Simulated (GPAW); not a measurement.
# A resonance of the Mg K edge of MgNi3C (Pm-3m) against bond length

The cell was scaled uniformly, with the atoms at fixed fractional places, and the Mg K spectrum of atom 4 (12 Ni at 2.69 Å (cuboctahedral, site symmetry m-3m) at V × 1) was computed each time (GPAW, LDA, excited-electron core hole (neutral cell), 10-atom cell with 5.4 Å between holes, 7×7×7 k points, dipole transitions, Gaussian full width 0.9 eV up to 4 eV, rising linearly to 3.5 eV at 25 eV). One of the maxima over 12 eV that can be followed through the series is drawn at random; its energy counts from each run's own zero, the lowest empty level, and is refined by a parabola through three grid points.

| volume | nearest distance R (Å) | maximum (eV) |
| --- | --- | --- |
| V × 0.97 | 2.666 | 16.12 |
| V × 1 | 2.693 | 15.73 |
| V × 1.06 | 2.746 | 14.99 |
| V × 1.09 | 2.772 | ? |

A scattering resonance should follow E = a + b/R². Fit this to the given rows and predict the maximum at V × 1.09.

With x = 1/R²: 0.14070, 0.13789 and 0.13262 Å⁻², mean 0.13707; the mean of E is 15.613 eV. Σ(x − x̄)(E − Ē) = 0.004709 and Σ(x − x̄)² = 3.365e-05, so b = 139.9 eV Å² and a = 15.613 − 139.9 × 0.13707 = -3.57 eV. The line passes the given rows within 0.00 eV. At R = 2.772 Å, x = 0.13014 and E = 14.64 eV. The run gives 14.65 eV: the extrapolation misses by -0.01 eV, against a total move of 1.47 eV over the series. The offset a shouldn't be read as the rule's energy origin: the zero itself moves with volume. Over so small a range of R any smooth trend fits this form. The hole lies in one spin channel, while the script sums the empty states of both and takes the lower zero; where the two channels are split, this blurs and shifts the curve. The starting moments shrank to 0.00 μB or less, so this is hardly a magnetic state.

Measured cost of this study's runs, whether or not they are used above (GPAW, LDA, spin-polarised, MgNi3C, cutoff 430 eV), all on 2 MPI ranks of Arm Neoverse V1, shared host:

| run | atoms | k-mesh | spectrum's k-mesh | empty bands | core hole | wall time |
| --- | --- | --- | --- | --- | --- | --- |
| SCF | 5 | 7×7×7 | – | – | – | 24 s |
| core-level spectrum | 10 | 6×6×6 | 7×7×7 | 99 | XCH | 6 min |
| core-level spectrum | 10 | 6×6×6 | 7×7×7 | 97 | XCH | 6 min |
| core-level spectrum | 10 | 6×6×6 | 7×7×7 | 103 | XCH | 6.7 min |
| core-level spectrum | 10 | 6×6×6 | 7×7×7 | 105 | XCH | 7 min |

[Hosts, paths, dates, database ids (printed as entryN), source tags and the programs' standing remarks are cut or masked in the printed files.]

[Lists of maxima count a maximum above −3 eV only where it reaches 4 % of the highest in the window and stands out from its surroundings by 2 % of it (1.5 % where it reaches 55 %); shoulders and weaker maxima are passed over, and of the rest the first, up to two pre-edge ones and the few strongest are named.]
